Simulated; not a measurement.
## RbFeF3: which magnetic order is lowest

Wanted: the moments of RbFeF3 and the energy of each order that was tried.

Method: PBEsol with U = 4.5 eV on Fe d; plane-wave spin-polarised DFT, collinear, PAW, self-consistent single point; PAW set soft_1.

## 1. Starting point

The structure is cubic, space group Pm-3m (No. 221). Conventional cell: a = 4.221 Å, b = 4.221 Å, c = 4.221 Å, α = 90.00°, β = 90.00°, γ = 90.00°. Nearest to Rb lie 12 F at 2.98 Å. Fe has 6 F at 2.11 Å nearest. Nearest to F lie 2 Fe at 2.11 Å and 4 Rb at 2.98 Å. Farther neighbours and most contacts between anions are not listed.

## 2. Run 1 (ferro +)

The first start has every moment pointing the same way.

Contents of input.yaml:

```yaml
crystal:
  lattice:
    - [4.220695, 0.0, 0.0]
    - [0.0, 4.220695, 0.0]
    - [0.0, 0.0, 4.220695]
  atoms:
    - { symbol: Rb, position: [0.0, 0.0, 0.0] }
    - { symbol: Fe, position: [0.5, 0.5, 0.5], spin: 4.0 }
    - { symbol: F, position: [0.0, 0.5, 0.5] }
    - { symbol: F, position: [0.5, 0.0, 0.5] }
    - { symbol: F, position: [0.5, 0.5, 0.0] }
magnetization:
  spin_polarized: true
kpoints:
  mp_grid: { grid: [6, 6, 6] }
hamiltonian:
  xc: pbesol
  hubbard:
    sites: [{ species: Fe, l: d, u_eff: 4.5 }]
    projectors: ortho-atomic
  pseudopotentials: { kind: paw, paw: { folder: soft_1 }, xc_functional: pbe }
scf:
  occupations: { method: fermi_dirac, width: 0.05 }
checkpoint:
  write: ground.run
  compress: false
  write_wavefunctions: false
  write_every: 100000
```

Run with:

```bash
> dft run input.yaml --threads 4 --pin off --max-ram 8192MiB --backend cpu --events-out ev --progress --plain --runs-dir out
```

Numbers of over 12 decimals in the logs are rounded to 6 here.

Output:

```text
Engine: dft, aarch64-unknown-linux-gnu
Pseudopotentials: kind: paw
Pseudopotential: Rb, paw, valence charge 9, recommended cutoff 420 eV (normal), soft_1/Rb.paw
Pseudopotential: Fe, paw, valence charge 16, recommended cutoff 420 eV (normal), soft_1/Fe.paw
Pseudopotential: F, paw, valence charge 7, recommended cutoff 420 eV (normal), soft_1/F.paw
Functional definition: PBEsol
  exchange = pbesol_x
  correlation = pbesol_c
Crystal: 5 atoms, lattice volume = 75.189 Å³
Basis set: ecut = 420 eV, 1419 PW (Γ)
Bands: 30, of which v1, the nominal top of the filled ones, is band 23 counted from 1 (22 counted from 0)
Symmetry: 48 space group operations
Space group: Pm-3m (ITA 221), of the structure as read, at distance tolerance 4.2e-5 Å
Magnetic group: BNS 221.92 (UNI 1594), of the structure as read, at distance tolerance 4.2e-5 Å
k-points: 20 of 216
Non-local potential: Rb, projectors of the file, l = 0: 3, l = 1: 2, l = 2: 2
Non-local potential: Fe, projectors of the file, l = 0: 3, l = 1: 2, l = 2: 3, l = 3: 1
Non-local potential: F, projectors of the file, l = 0: 2, l = 1: 2, l = 2: 1
PAW form: soft (Blöchl's): semilocal exchange-correlation on the pseudo side does not see the compensation charge
PAW frozen core: Rb, regenerated for the run's functional, and the local potential with it (the file was generated under x = pbe(κ = 0.804, μ = 0.219515), c = pbe(β = 0.066725))
PAW frozen core: Fe, regenerated for the run's functional, and the local potential with it (the file was generated under x = pbe(κ = 0.804, μ = 0.219515), c = pbe(β = 0.066725))
PAW frozen core: F, regenerated for the run's functional, and the local potential with it (the file was generated under x = pbe(κ = 0.804, μ = 0.219515), c = pbe(β = 0.066725))
PAW one-centre angular grid: Rb, 110 points (default); XC on 64 Gauss nodes
PAW one-centre angular grid: Fe, 590 points (default); XC on 64 Gauss nodes
PAW one-centre angular grid: F, 110 points (default); XC on 64 Gauss nodes
Initial density: superposition of atomic densities (chi_scale 0.1, normalization cell, long waves kept (reshape's long-wave potential 0.00 eV rms))
Starting moments: Σ|m| = 4 μB on 1 of 5 sites
Initial wavefunctions: pseudopotential atomic-orbital guess
Functional: x = pbesol(κ = 0.804, μ = 0.123457), c = pbesol(β = 0.046)
SCF iter   1: F=—  HF=-10083.413766 eV  |F-HF|=—  |Δ(HF+E_count)|=         —  Δρ=4.02e-1 (↑1.57e-1 ↓4.02e-1)  dr2=2.03e2  dr2_m=1.65e1  M=1.043 μB ∫|m|=1.051 μB  β_m=0.30  ethr=3.10e-3  ⟨swp⟩=6.2  Hψ=5178  notcnv=0
preconditioner: auto → Kerker (q_TF=auto, 2.514 Å⁻¹)  [metal: Δε(μ)=0.004 eV  Ē_g=13.130 eV  σ=0.050 eV  W_gap=0.02  n_scr=18 (ndim 8)  ℏωp=25.7 eV  f_vac=0.007  D(μ)=9.53/eV (n_scr^D=146)]
spin=Collinear: Kerker preconditioning applied to the charge; magnetization (m = ρ↑ − ρ↓) channel mixes plain (no charge-response kernel on spin).
SCF iter   2: F=—  HF=-10069.832051 eV  |F-HF|=—  |Δ(HF+E_count)|=    1.36e1  Δρ=1.03e-1 (↑5.56e-2 ↓1.03e-1)  dr2=8.59e0  dr2_m=1.35e0  M=4.198 μB ∫|m|=4.201 μB  β_m=1.00  ethr=3.10e-3  ⟨swp⟩=4.0  Hψ=3658  notcnv=0  defer=44
SCF iter   3: F=—  HF=-10067.599448 eV  |F-HF|=—  |Δ(HF+E_count)|=    2.23e0  Δρ=3.13e-2 (↑3.07e-2 ↓3.13e-2)  dr2=1.94e0  dr2_m=2.11e-3  M=4.011 μB ∫|m|=4.020 μB  β_m=0.30  ethr=3.10e-3  ⟨swp⟩=2.9  Hψ=2767  notcnv=0  defer=34
SCF iter   4: F=—  HF=-10067.910540 eV  |F-HF|=—  |Δ(HF+E_count)|=   3.11e-1  Δρ=1.59e-2 (↑1.59e-2 ↓1.03e-2)  dr2=5.45e-1  dr2_m=2.43e-2  M=4.000 μB ∫|m|=4.006 μB  β_m=1.00  ethr=3.10e-3  ⟨swp⟩=2.8  Hψ=2718  notcnv=0  defer=40
SCF iter   5: F=—  HF=-10067.974036 eV  |F-HF|=—  |Δ(HF+E_count)|=   6.35e-2  Δρ=9.00e-3 (↑9.00e-3 ↓5.78e-3)  dr2=1.53e-1  dr2_m=5.37e-3  M=4.000 μB ∫|m|=4.012 μB  β_m=1.00  ethr=1.18e-3  ⟨swp⟩=3.1  Hψ=2314  notcnv=0  defer=52
SCF iter   6: F=—  HF=-10067.982979 eV  |F-HF|=—  |Δ(HF+E_count)|=   8.94e-3  Δρ=7.28e-3 (↑7.28e-3 ↓7.23e-3)  dr2=1.49e-1  dr2_m=1.04e-3  M=4.000 μB ∫|m|=4.018 μB  β_m=1.00  ethr=3.32e-4  ⟨swp⟩=3.0  Hψ=2543  notcnv=0  defer=54
SCF iter   7: F=—  HF=-10068.011659 eV  |F-HF|=—  |Δ(HF+E_count)|=   2.87e-2  Δρ=1.36e-3 (↑1.36e-3 ↓1.23e-3)  dr2=5.79e-3  dr2_m=2.22e-4  M=4.000 μB ∫|m|=4.014 μB  β_m=0.30  ethr=3.23e-4  ⟨swp⟩=2.6  Hψ=2393  notcnv=0  defer=54
Mixer restart at iter 7: flushing history
spin-set hold released at iteration 7 (site moments contracting): the magnetisation degrees of freedom join the quasi-Newton model from the next iteration; the mixer history was flushed
SCF iter   8: F=—  HF=-10068.034514 eV  |F-HF|=—  |Δ(HF+E_count)|=   2.29e-2  Δρ=1.89e-3 (↑1.89e-3 ↓9.60e-4)  dr2=4.87e-3  dr2_m=3.67e-4  M=4.000 μB ∫|m|=4.014 μB  β_m=0.65  ethr=1.26e-5  ⟨swp⟩=2.0  Hψ=2214  notcnv=0  defer=54
SCF iter   9: F=—  HF=-10068.061658 eV  |F-HF|=—  |Δ(HF+E_count)|=   2.71e-2  Δρ=1.02e-3 (↑6.78e-4 ↓1.02e-3)  dr2=2.50e-3  dr2_m=3.77e-5  M=4.000 μB ∫|m|=4.016 μB  β_m=0.60  ethr=1.06e-5  ⟨swp⟩=2.2  Hψ=2149  notcnv=0  defer=54
[...]
SCF 1 converged in 15 iterations: F = -10068.060865 eV  dr2 = 2.29e-8
  greatest PAW one-centre occupation: 1.003 electrons in one spin orbital (limit 2), on the Fe atom at site 1 (counted from 0), in its partial waves of l = 1
Symmetry: 12 space group operations
k-points: 32 of 216
Initial density: read from a saved state, or passed on in memory by an earlier SCF of this step, an earlier step, the calling program or the single point that the run made first
Starting moments: Σ|m| = 4 μB on 1 of 5 sites; this step starts from the density that it was given
[...]
preconditioner: auto → Resta (q_TF=auto, 2.514 Å⁻¹)  ε∞=3.9  [insulator: Δε(μ)=2.871 eV  Ē_g=15.635 eV  σ=0.050 eV  W_gap=1.00  n_scr=18 (ndim 8)  ℏωp=26.4 eV  f_vac=0.054  D(μ)=0.00/eV (n_scr^D=0)  ε∞_Penn≈3.9]
spin=Collinear: Resta preconditioning applied to the charge; magnetization (m = ρ↑ − ρ↓) channel mixes plain (no charge-response kernel on spin).
[...]
SCF 2 converged in 7 iterations: F = -10069.289072 eV  dr2 = 3.77e-10
Symmetry: 8 space group operations
k-points: 52 of 216
[...]
spin=Collinear: Resta preconditioning applied to the charge; magnetization (m = ρ↑ − ρ↓) channel mixes plain (no charge-response kernel on spin).
[...]
SCF 3 converged in 7 iterations: F = -10069.308659 eV  dr2 = 2.92e-10
[...]
SCF iter   1: F=—  HF=-10069.308659 eV  |F-HF|=—  |Δ(HF+E_count)|=         —  Δρ=1.32e-6 (↑1.32e-6 ↓7.29e-7)  dr2=1.12e-9  dr2_m=3.54e-10  M=4.000 μB ∫|m|=4.007 μB  β_m=0.30  ethr=2.11e-7  ⟨swp⟩=3.5  Hψ=21700  notcnv=0
eigensolver tolerance schedule: the retry pair's looser diagonalisation over-reported the residual by 86528.10 of it (diagonalisation noise at an unbounded share of the residual, at the tolerance the schedule requests for it); recorded, not acted on — ethr = c·dr2/N_el stays at c = 1.0e-1
preconditioner: auto → Resta (q_TF=auto, 2.514 Å⁻¹)  ε∞=3.9  [insulator: Δε(μ)=2.917 eV  Ē_g=15.622 eV  σ=0.050 eV  W_gap=1.00  n_scr=18 (ndim 8)  ℏωp=26.4 eV  f_vac=0.054  D(μ)=0.00/eV (n_scr^D=0)  ε∞_Penn≈3.9]
spin=Collinear: Resta preconditioning applied to the charge; magnetization (m = ρ↑ − ρ↓) channel mixes plain (no charge-response kernel on spin).
SCF iter   2: F=-10069.308659 eV  HF=-10069.308659 eV  |F-HF|=7.28e-11  |Δ(HF+E_count)|=   9.97e-8  Δρ=7.08e-7 (↑3.34e-7 ↓7.08e-7)  dr2=1.68e-10  dr2_m=1.55e-10  M=4.000 μB ∫|m|=4.007 μB  ethr=2.44e-12  ⟨swp⟩=7.3  Hψ=14535  notcnv=0
SCF 4 converged in 2 iterations: F = -10069.308659 eV  dr2 = 1.68e-10
Symmetry: 4 space group operations
k-points: 80 of 216
Initial wavefunctions: those read from a saved state, or passed on in memory by an earlier step or the calling program
iter 1 solved again at ethr=1.00e-12 eV; its pass at ethr=2.17e-6 eV (dr2=1.68e-10 eV) is discarded
SCF iter   1: F=—  HF=-10069.308659 eV  |F-HF|=—  |Δ(HF+E_count)|=         —  Δρ=7.08e-7 (↑3.33e-7 ↓7.08e-7)  dr2=1.68e-10  dr2_m=1.55e-10  M=4.000 μB ∫|m|=4.007 μB  ethr=1.00e-12  ⟨swp⟩=1.0  Hψ=23974  notcnv=0
spin=Collinear: Resta preconditioning applied to the charge; magnetization (m = ρ↑ − ρ↓) channel mixes plain (no charge-response kernel on spin).
SCF iter   2: F=—  HF=-10069.308659 eV  |F-HF|=—  |Δ(HF+E_count)|=   8.72e-9  Δρ=1.65e-5 (↑1.17e-5 ↓1.65e-5)  dr2=1.92e-7  dr2_m=5.48e-8  M=4.000 μB ∫|m|=4.007 μB  ethr=2.17e-6  ⟨swp⟩=1.0  Hψ=16104  notcnv=0
SCF iter   3: F=-10069.308659 eV  HF=-10069.308659 eV  |F-HF|=1.25e-8  |Δ(HF+E_count)|=   1.14e-8  Δρ=3.47e-6 (↑3.47e-6 ↓2.71e-6)  dr2=1.29e-8  dr2_m=1.10e-9  M=4.000 μB ∫|m|=4.007 μB  ethr=2.17e-10  ⟨swp⟩=1.0  Hψ=10951  notcnv=0
an SCF along what the orbitals of the run's state read of its open shells (or to have them read: on a GPU, or by another smearing), with 44 of the crystal's symmetry operations given up (80 k-points in place of 20), reached no lower state that the run goes on to. This is no proof of a minimum
k-points: 68 of 216
iter 1 solved again at ethr=1.00e-12 eV; its pass at ethr=2.17e-6 eV (dr2=1.68e-10 eV) is discarded
SCF iter   1: F=—  HF=-10069.308659 eV  |F-HF|=—  |Δ(HF+E_count)|=         —  Δρ=7.08e-7 (↑3.33e-7 ↓7.08e-7)  dr2=1.68e-10  dr2_m=1.55e-10  M=4.000 μB ∫|m|=4.007 μB  ethr=1.00e-12  ⟨swp⟩=1.0  Hψ=20414  notcnv=0
spin=Collinear: Resta preconditioning applied to the charge; magnetization (m = ρ↑ − ρ↓) channel mixes plain (no charge-response kernel on spin).
SCF iter   2: F=—  HF=-10069.308659 eV  |F-HF|=—  |Δ(HF+E_count)|=   9.90e-8  Δρ=1.11e-5 (↑6.17e-6 ↓1.11e-5)  dr2=1.18e-7  dr2_m=9.30e-9  M=4.000 μB ∫|m|=4.007 μB  ethr=2.17e-6  ⟨swp⟩=1.0  Hψ=13705  notcnv=0
SCF iter   3: F=-10069.308659 eV  HF=-10069.308659 eV  |F-HF|=1.23e-9  |Δ(HF+E_count)|=   9.72e-8  Δρ=8.99e-7 (↑8.99e-7 ↓8.94e-7)  dr2=1.43e-9  dr2_m=4.47e-11  M=4.000 μB ∫|m|=4.007 μB  ethr=2.17e-10  ⟨swp⟩=1.0  Hψ=8704  notcnv=0
an SCF along what the orbitals of the run's state read of its open shells (or to have them read: on a GPU, or by another smearing), with 44 of the crystal's symmetry operations given up (68 k-points in place of 20), reached no lower state that the run goes on to. This is no proof of a minimum
SCF converged after 2 iterations
Magnetization: 4.0000 μB (25.0000 up, 21.0000 down)
Absolute magnetization: 4.0071 μB (∫|ρ↑−ρ↓|, with the PAW one-centre terms)
Spin contamination: 0.0044 ħ² per cell (⟨S²⟩ above its minimum at these occupations)
Per-site moments (μB) at R_I (Å): [(-8.501703652155096e-5, 1.231099), (3.498559, 0.870518), (0.049290, 0.870518), (0.041328, 0.870518), (0.049290, 0.870518)]
Free energy (F): -10069.308659 eV
Harris-Foulkes:  -10069.308659 eV  (|F-HF|=7.28e-11)
Internal energy: -10069.308659 eV  (E = F + TS)
E sigma→0 (E₀):  -10069.308659 eV
Fermi energy:    7.426926 eV
--- Per-component energies (eV) ---
  E_band       = -542.146762
  E_kinetic    = 1091.625321
  E_local      = -5617.325123  (includes V_loc(G=0)·N_el)
  E_nonlocal   = 753.575123
  E_hartree    = 2194.094709
  E_xc         = -456.234661
  E_vxc        = -558.659464  (∫ρ·V_xc dr)
  E_hubbard    = 0.475031  (on-site DFT+U / exact-exchange correction)
  E_vhub       = -12.991559  (the Hubbard potential's part of the band-sum identity)
  E_paw        = -4521.701108  (= ΣΔE_a)
  E_vpaw       = -586.561703  (= ΣTr[D̂ρ^β])
  E_aug_tail   = 0.001171  (compensation charges beyond the density's cutoff)
  E_ewald      = -3514.249323
  E_core_change = 0.430201  (= ΣΔE_core)
  E_smearing   = -0.000000  (= −TS)
  E_closure    = 0.000000  (closes the sum)
  Σ components = -10069.308659   (vs F -10069.308659, Δ=0.00e0)
--- Band table (eV; the first three rows and the last of 104) ---
  k-point 0 ↑: bands = [... 19 lower, 2.5860, 2.5896, 2.7048, 2.8552, 2.8741, 2.9081, 8.8469, 12.7418, ... 3 higher]
  k-point 1 ↑: bands = [... 19 lower, 2.5793, 2.6970, 2.7117, 2.8827, 3.0283, 3.1242, 9.3401, 12.9730, ... 3 higher]
  k-point 2 ↑: bands = [... 19 lower, 2.4968, 2.6461, 2.7347, 3.0079, 3.4559, 3.4976, 10.5611, 13.1236, ... 3 higher]
  k-point 51 ↓: bands = [... 19 lower, 3.2126, 5.9299, 9.9664, 10.0670, 11.0725, 11.8003, 12.7589, 12.8123, ... 3 higher]
Occupation matrices written to <dir>
```

Elapsed: 62 s, on 4 threads of Arm Neoverse V1, shared host; peak memory 1.1 GiB; 4 min of CPU time.

Reading the cycles: dr2 is the Hartree energy of the density residual (eV), the measure of convergence; HF is the Harris–Foulkes estimate of the energy, which meets the free energy F at convergence.

Site moment by atom:

| atom | site moment (μB) |
| --- | --- |
| Rb1 | 0.00 |
| Fe2 | 3.50 |
| F3 | 0.05 |
| F4 | 0.04 |
| F5 | 0.05 |

The run ends ferromagnetic, with moments up to 3.50 μB.

## 3. Start 2: antiferro q=(1/2,1/2,1/2) +−

Wavevectors q are in fractions of the reciprocal vectors of the first cell as typed.

Opposed moments come next; the k mesh has the same density, so that energies compare.

The shells start from the occupation matrices of the lowest run so far, in the hope that the orders share one orbital state.

The cell is doubled to 10 atoms to hold this order.

Contents of input.yaml:

```yaml
crystal:
  lattice:
    - [8.44139, 0.0, 0.0]
    - [4.220695, 4.220695, 0.0]
    - [4.220695, 0.0, 4.220695]
  atoms:
    - { symbol: Rb, position: [0.0, 0.0, 0.0] }
    - { symbol: Rb, position: [0.5, 0.0, 0.0] }
    - { symbol: Fe, position: [0.75, 0.5, 0.5], spin: 4.0 }
    - { symbol: Fe, position: [0.25, 0.5, 0.5], spin: -4.0 }
    - { symbol: F, position: [0.5, 0.5, 0.5] }
    - { symbol: F, position: [0.0, 0.5, 0.5] }
    - { symbol: F, position: [0.0, 0.0, 0.5] }
    - { symbol: F, position: [0.5, 0.0, 0.5] }
    - { symbol: F, position: [0.0, 0.5, 0.0] }
    - { symbol: F, position: [0.5, 0.5, 0.0] }
magnetization:
  spin_polarized: true
kpoints:
  mp_grid: { grid: [3, 6, 6] }
hamiltonian:
  xc: pbesol
  hubbard:
    occupation_matrices:
      a1_more:
        matrix:
          - [0.9963, 0.0, 0.0, 0.0, 0.0]
          - [0.0, 0.998, 0.0, 0.0, 0.0]
          - [0.0, 0.0, 0.998, 0.0, 0.0]
          - [0.0, 0.0, 0.0, 0.9963, 0.0]
          - [0.0, 0.0, 0.0, 0.0, 0.998]
      a1_less:
        matrix:
          - [0.0783, 0.002, 0.0, -0.0022, 0.0]
          - [0.002, 0.0277, 0.0, 0.0035, 0.0]
          - [0.0, 0.0, 0.5121, 0.0, -0.4834]
          - [-0.0022, 0.0035, 0.0, 0.0757, 0.0]
          - [0.0, 0.0, -0.4834, 0.0, 0.5121]
    sites:
      - { site: 2, l: d, u_eff: 4.5, starting_ns: [{ spin: up, occupation_matrix: a1_more }, { spin: down, occupation_matrix: a1_less }] }
      - { site: 3, l: d, u_eff: 4.5, starting_ns: [{ spin: up, occupation_matrix: a1_less }, { spin: down, occupation_matrix: a1_more }] }
    projectors: ortho-atomic
  pseudopotentials: { kind: paw, paw: { folder: soft_1 }, xc_functional: pbe }
scf:
  occupations: { method: fermi_dirac, width: 0.05 }
  lower_state_search: "off"
checkpoint:
  write: ground.run
  compress: false
  write_wavefunctions: false
  write_every: 100000
output:
  write_density: true
  write_potential: true
  elf: true
  volumetric_format: npy
```

Output:

```text
Warning: crystal.symmetry: narrowed to the stabiliser of the occupation matrices — unitary ops 48 → 4, anti-unitary 48 → 4; lowered by the specified shells (site 2, l: d), (site 3, l: d); largest admitted image defect 4.4e-16, smallest excluded 4.5e-5 — at a rounding scale rather than a splitting's, so precision (not physics) most likely lowered the group: (i) a fixed point transcribed at too few decimals — re-emit the block at full precision (to 7 decimals or more, rounded to nearest) from a symmetrised source (a converged report's `n_mat` / `n_mat_spinor`) (of a frozen-density pass: in the run whose state it reads); [rest of the remark cut]
[...]
Crystal: 10 atoms, lattice volume = 150.377 Å³
Basis set: ecut = 420 eV, 2891 PW (Γ)
Bands: 60, of which v1, the nominal top of the filled ones, is band 46 counted from 1 (45 counted from 0)
Symmetry: 4 space group operations
k-points: 40 of 108
[...]
Starting moments: Σ|m| = 8 μB on 2 of 10 sites
[...]
SCF iter   1: F=—  HF=-20165.660924 eV  |F-HF|=—  |Δ(HF+E_count)|=         —  Δρ=2.89e-1 (↑2.89e-1 ↓2.89e-1)  dr2=3.67e2  dr2_m=2.81e1  M=0.000 μB ∫|m|=1.656 μB  β_m=0.30  ethr=3.10e-3  ⟨swp⟩=6.5  Hψ=9372  notcnv=0  defer=30
[...]
SCF iter  13: F=-20138.679857 eV  HF=-20138.679857 eV  |F-HF|=5.60e-9  |Δ(HF+E_count)|=   1.66e-8  Δρ=1.71e-6 (↑1.71e-6 ↓1.71e-6)  dr2=1.21e-8  dr2_m=9.73e-11  M=0.000 μB ∫|m|=7.726 μB  ethr=1.09e-10  ⟨swp⟩=3.0  Hψ=4244  notcnv=0
SCF 1 converged in 13 iterations: F = -20138.679857 eV  dr2 = 1.21e-8
[...]
SCF converged after 13 iterations
Magnetization: 0.0000 μB (46.0000 up, 46.0000 down)
Absolute magnetization: 7.7296 μB (∫|ρ↑−ρ↓|, with the PAW one-centre terms)
[...]
Per-site moments (μB) at R_I (Å): [(2.6214323639554367e-17, 1.231099), (-2.6214323639554336e-17, 1.231099), (3.476312, 0.870518), (-3.476312, 0.870518), (4.430505878671726e-17, 0.870518), (-4.48259198768543e-18, 0.870518), (-2.0036845657617796e-16, 0.870518), (2.0036845657617783e-16, 0.870518), (-7.517504263985099e-17, 0.870518), (7.525840271359468e-17, 0.870518)]
Free energy (F): -20138.679857 eV
[...]
Internal energy: -20138.679857 eV  (E = F + TS)
E sigma→0 (E₀):  -20138.679857 eV
Fermi energy:    7.467772 eV
[...]
--- Specified on-site occupations, and those of the state reported ---
  electrons in the specified blocks: 12.3850 specified, 12.4169 found
  site 2 (l=d) ↓: largest change of an orbital's occupation 0.0075; electrons 1.2059 specified, 1.2206 found; spectral distance 0.0100
  site 3 (l=d) ↑: largest change of an orbital's occupation 0.0075; electrons 1.2059 specified, 1.2206 found; spectral distance 0.0100
[...]
--- Band table (eV; the first three rows and the last of 80) ---
  k-point 0 ↑: bands = [... 42 lower, 3.3791, 3.8018, 4.1626, 5.5781, 9.1465, 9.6526, 9.7809, 10.4719, ... 10 higher]
  k-point 1 ↑: bands = [... 42 lower, 3.5080, 3.8183, 4.1598, 5.5679, 9.5836, 9.6791, 9.7867, 10.3919, ... 10 higher]
  k-point 2 ↑: bands = [... 42 lower, 3.6060, 3.6716, 4.1182, 5.5652, 9.6505, 9.8064, 10.0091, 10.9409, ... 10 higher]
  k-point 39 ↓: bands = [... 42 lower, 3.7352, 3.7780, 4.1096, 5.5686, 9.6236, 9.8081, 10.1650, 10.9333, ... 10 higher]
Occupation matrices written to <dir>
```

Wall time 10 s (4 threads); peak memory 0.9 GiB.

Site moment by atom:

| atom | site moment (μB) |
| --- | --- |
| Rb1 | 0.00 |
| Rb2 | 0.00 |
| Fe3 | 3.48 |
| Fe4 | -3.48 |
| F5 | 0.00 |
| F6 | 0.00 |
| F7 | 0.00 |
| F8 | 0.00 |
| F9 | 0.00 |
| F10 | 0.00 |

The run ends antiferromagnetic, with moments up to 3.48 μB, 6.25 meV an atom below the first run in free energy.

(Part 1 of 2 ends here.)

[Logs and program files are shortened in this print: banners, set-up blocks, solver, clock and traceback lines can be left out without a mark of their own.]

[Logs are printed without paths, hosts, clocks, repeated set-up lines and the standing remarks that a program may print on its own settings, such as how far it seeks lower states.]

[Hosts, paths, dates, database ids (printed as entryN), source tags and the programs' standing remarks are cut or masked in the printed files.]

[Where a cell is said to come from a database of computed structures, the database is the Materials Project.]
